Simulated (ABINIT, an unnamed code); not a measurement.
# ZrSe2 (P-3m1): changed settings of a GW run in ABINIT, part 2 of 2

A base run on ZrSe2 (P-3m1), then changed inputs.

ABINIT 10.8.3; PBE and many-body steps on it, plane waves. Known limits of the many-body steps: not at the basis limit; exchange with frozen shells missing; mesh may overstate the screening; no spin-orbit coupling; coarse k mesh.

So far. Step 3 (Base): The gap on the mesh goes from 0.47 eV to 1.73 eV, a correction of +1.26 eV. Step 4 (Broadening of the poles): Against G0W0 in ABINIT (3×3×2 mesh, 219 bands, screening to 176.9 eV, Godby-Needs plasmon pole), the gap moves by +0.000 eV.

**5. Point off the mesh**

Level of this step: G0W0 on PBE, plane waves, norm-conserving pseudopotentials (ABINIT).

run.abi

```
acell 3*1.0 Angstrom
rprim 
  3.765999999623 0.000000000087 0.000000000000
  -1.882999999887 3.261451670282 0.000000000000
  0.000000000000 0.000000000000 6.150000000000
ntypat 2
znucl 40 34
natom 3
typat 1 2 2
xred 
  -0.000000000000 -0.000000000000 0.000000000000
  0.666666666667 0.333333333333 0.741954167904
  0.333333333333 0.666666666667 0.258045832096
pp_dirpath "pseudos"
pseudos "Zr.upf, Se.upf"
ecut 39
ngkpt 3 3 2
nshiftk 1
shiftk 0 0 0
kptopt 1
chksymbreak 0
istwfk *1
occopt 1
irdwfk 1
optdriver 4
nband 219
gwcalctyp 0
ecutsigx 39
symsigma 1
nkptgw 1
kptgw 
  0.137 0.291 0
bdgw 
  22 23
ecuteps 6.5
irdscr 1
ppmodel 1
indata_prefix "in"
outdata_prefix "out"
tmpdata_prefix "tmp"
```

Launch:

```
> OMP_NUM_THREADS=1 mpirun -n 8 abinit run.abi > log
```

What it wrote:

```text
.Version 10.8.3 of ABINIT. v10.8.2 released Aug 2026.

 Symmetries : space group P-3 m 1 (#164); Bravais hP (primitive hexag.)
================================================================================
 Values of the parameters that define the memory need of the present run
     intxc =       0    ionmov =       0      iscf =       7    lmnmax =       6
     lnmax =       6     mgfft =      72  mpssoang =       3    mqgrid =    3268
     natom =       3  nloc_mem =       1    nspden =       1   nspinor =       1
    nsppol =       1      nsym =      12    n1xccc =    2501    ntypat =       2
    occopt =       1   xclevel =       2
-    mband =         219        mffmem =           1         mkmem =           1
       mpw =        5958          nfft =      145800          nkpt =           6
================================================================================
  Rough estimation (10% accuracy) of disk space for files :
================================================================================

--------------------------------------------------------------------------------
------------- Echo of variables that govern the present computation ------------
--------------------------------------------------------------------------------
 -outvars: echo values of preprocessed input variables --------
            acell      1.8897261259E+00  1.8897261259E+00  1.8897261259E+00 Bohr

             bdgw          22      23
      chksymbreak           0
             ecut      3.90000000E+01 Hartree
          ecuteps      6.50000000E+00 Hartree
         ecutsigx      3.90000000E+01 Hartree
          ecutwfn      3.90000000E+01 Hartree
-          fftalg         312
           irdscr           1
           irdwfk           1

              ixc     -101130
[...]
- 40.00000  12.00000  171031                  znucl, zion, pspdat
12 -101130 2 -1 1622                          pspcod,pspxc,lmax,lloc,mmax
     nproj     2     2     2
  pspatm : epsatm=   18.79874225
         --- l  ekb(1:nproj) -->
[...]
pspatm: atomic psp has been read  and splines computed

- Se Generated using ONCVPSP code by D. R. Hamann
- 34.00000  16.00000  171031                  znucl, zion, pspdat
12 -101130 2 -1 1214                          pspcod,pspxc,lmax,lloc,mmax
     nproj     2     2     2
  pspatm : epsatm=   29.53331881
         --- l  ekb(1:nproj) -->
[...]
1    6.803691    1.279695
             2   -9.256960   -3.748206
 pspatm: atomic psp has been read  and splines computed

   3.42607671E+03                                ecore*ucvol(ha*bohr**3)
--------------------------------------------------------------------------------

 ==== K-mesh for the wavefunctions ====
 Number of points in the irreducible wedge :     6
 Reduced coordinates and weights :

     1)     0.00000000E+00  0.00000000E+00  0.00000000E+00       0.05556
     2)     3.33333333E-01  0.00000000E+00  0.00000000E+00       0.33333
     3)     3.33333333E-01  3.33333333E-01  0.00000000E+00       0.11111
     4)     0.00000000E+00  0.00000000E+00  5.00000000E-01       0.05556
     5)     3.33333333E-01  0.00000000E+00  5.00000000E-01       0.33333
     6)     3.33333333E-01  3.33333333E-01  5.00000000E-01       0.11111

 Together with 12 symmetry operations and time-reversal symmetry
 yields    18 points in the full Brillouin Zone.

--- !ERROR
message: |
    k-point [ 1.3700E-01,  2.9100E-01,  0.0000E+00]  not in the list of k points treated in the preparatory SCF run.
     Change kptgw, or shiftk of previous run.

--- !ERROR
message: |
    k-point [ 1.3700E-01,  2.9100E-01,  0.0000E+00]  not in the list of k points treated in the preparatory SCF run.
     Change kptgw, or shiftk of previous run.

--- from the log ---
k-point [ 1.3700E-01,  2.9100E-01,  0.0000E+00]  not in the list of k points treated in the preparatory SCF run.
     Change kptgw, or shiftk of previous run.
```

The run stopped with an error.

The program's words: k-point [ 1.3700E-01,  2.9100E-01,  0.0000E+00]  not in the list of k points treated in the preparatory SCF run. Change kptgw, or shiftk of previous run.

The fault put into this input: point off the mesh.

**6. The runs together**

```tsv
run	mesh	bands	screening cutoff (eV)	DFT gap (eV)	gap on the mesh (eV)	direct (eV)	ε∞ used
base	3×3×2	219	176.9	0.472	1.731	2.526	33.17
broadening of the poles	3×3×2	219	176.9	0.472	1.731	2.526	33.17
```

**7. Summary of results**

| Item | Value |
| --- | --- |
| base | 1.731 eV |
| broadening of the poles | 1.731 eV |
| known limits | not at the basis limit; exchange with frozen shells missing; mesh may overstate the screening; no spin-orbit coupling; coarse k mesh |

In words: Broadening of the poles: no change against base (keys changed: zcut). Bands and cutoff are finite, so the gap is not at the basis limit. The miss can reach some tenths of an eV and take either sign; the mesh is an error of its own. In the G0W0 runs levels were corrected at 2 k points alone, so a gap called «on the mesh» is the least over those, and an edge elsewhere would be missed. A denser mesh or path gives a starting gap of 0.19 eV: the GW mesh misses a band edge, so its gaps are not the fundamental one. The 3×3×2 mesh is coarse for this cell, which bears on the long-range parts of exchange and screening. The norm-conserving file of at least one element keeps a d shell over frozen s and p shells of the same row. Exchange with those shells is missing from the self-energy, an error of 0.3 to 0.9 eV in cases checked, whose sign depends on which edge lies on those atoms. The RPA ε∞ on this mesh reaches over 25; with a narrow direct gap a coarse mesh can overstate it, and the correction is then too small. The many-body steps are scalar-relativistic: spin-orbit coupling is not in them.

[Paths, hosts, dates, memory and timing lines, banners, echoed tables and standing remarks are left out of the program output.]

[Logs are printed without paths, hosts, clocks, repeated set-up lines and the standing remarks that a program may print on its own settings, such as how far it seeks lower states.]

[Runs of the session that timed out or met a known fault of the program may be left out.]

[Hosts, paths, dates, database ids (printed as entryN), source tags and the programs' standing remarks are cut or masked in the printed files.]

[G0W0 gaps are taken among the corrected bands and points alone; a level outside them can change the order at an edge.]

[Where the unnamed code stands beside ABINIT at settings called matched, ABINIT's density can come from a denser mesh and the files from another edition; pairs whose starting gaps differed by over 0.03 eV were left out, so agreement reads better than it is.]
